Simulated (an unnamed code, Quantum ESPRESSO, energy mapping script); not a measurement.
# Calculated records

### MnSe: energy mapping under PBE+U (4 eV), QE, PseudoDojo

The structure is hexagonal, space group P6_3/mmc (No. 194). Conventional cell: a = 3.859 Å, b = 3.859 Å, c = 5.972 Å, α = 90.00°, β = 90.00°, γ = 120.00°. Nearest to Mn lie 6 Se at 2.68 Å and 2 Mn at 2.99 Å. Nearest to Se lie 6 Mn at 2.68 Å. Farther neighbours and most contacts between anions are not listed.

```
Mn Se
1.0
     3.85937    0.00000    0.00000
    -1.92968    3.34231    0.00000
     0.00000    0.00000    5.97241
Mn Se
2 2
Direct
  0.00000 0.00000 0.00000
  0.00000 0.00000 0.50000
  0.66667 0.33333 0.25000
  0.33333 0.66667 0.75000
```

| Property | Result |
| --- | --- |
| method | PBE with U = 4 eV on Mn d, ortho-atomic projectors, PseudoDojo potentials (and 4 further levels or steps) |
| program | Quantum ESPRESSO 7.5 and energy mapping script 1 |
| settings of one run | cutoff 1142.88 eV, 9×9×5 k-mesh, Fermi-Dirac occupations, smearing width 0.05 eV, collinear spin, PseudoDojo 0.4.1 norm-conserving, starting moments 4.5 -4.5 0 0 μB |
| notes | Level: PBE with U = 4 eV on Mn d, ortho-atomic projectors, Quantum ESPRESSO with PseudoDojo potentials. The state is antiferromagnetic; only a few collinear orders were tried. Couplings are for E = −Σ J e·e over ordered pairs of unit vectors. With a near shell that the orders cannot separate, no temperature is given. |
| lowest order tried | compensated +− in cell A |
| largest fitted value (a combination of shells), Mn–Mn at 2.99 Å | -34.2 meV |

Of the orders tried, MnSe prefers the order “compensated +− in cell A” under PBE+U (4 eV), QE, PseudoDojo, with 2 of 2 neighbours at 2.99 Å opposed. Orders that were not tried, spirals among them, may lie lower. The largest fitted value is -34 meV, at 2.99 Å. It is a combination of shells that these orders cannot split, so neither its size nor its sign can be laid on that pair alone.

Measured cost of this study's runs, whether or not they are used above (Quantum ESPRESSO's pw.x, SCF, PBE+U, spin-polarised, MnSe), all on 8 MPI ranks of Arm Neoverse V1, shared host:

| atoms | k-mesh | cutoff | runs | wall time |
| --- | --- | --- | --- | --- |
| 4 | 6×6×4 | 612.3 eV | 1 | 15 s |
| 4 | 9×9×5 | 612.3 eV | 2 | 24 to 33 s each |
| 8 | 8×5×5 | 612.3 eV | 4 | 2.5 to 3.6 min each |
| 4 | 9×9×5 | 1142.9 eV | 2 | 71 s to 1.7 min each |

[Logs and program files are shortened in this print: banners, set-up blocks, solver, clock and traceback lines can be left out without a mark of their own.]

[Logs are printed without paths, hosts, clocks, repeated set-up lines and the standing remarks that a program may print on its own settings, such as how far it seeks lower states.]

[Hosts, paths, dates, database ids (printed as entryN), source tags and the programs' standing remarks are cut or masked in the printed files.]

[Where a cell is said to come from a database of computed structures, the database is the Materials Project.]
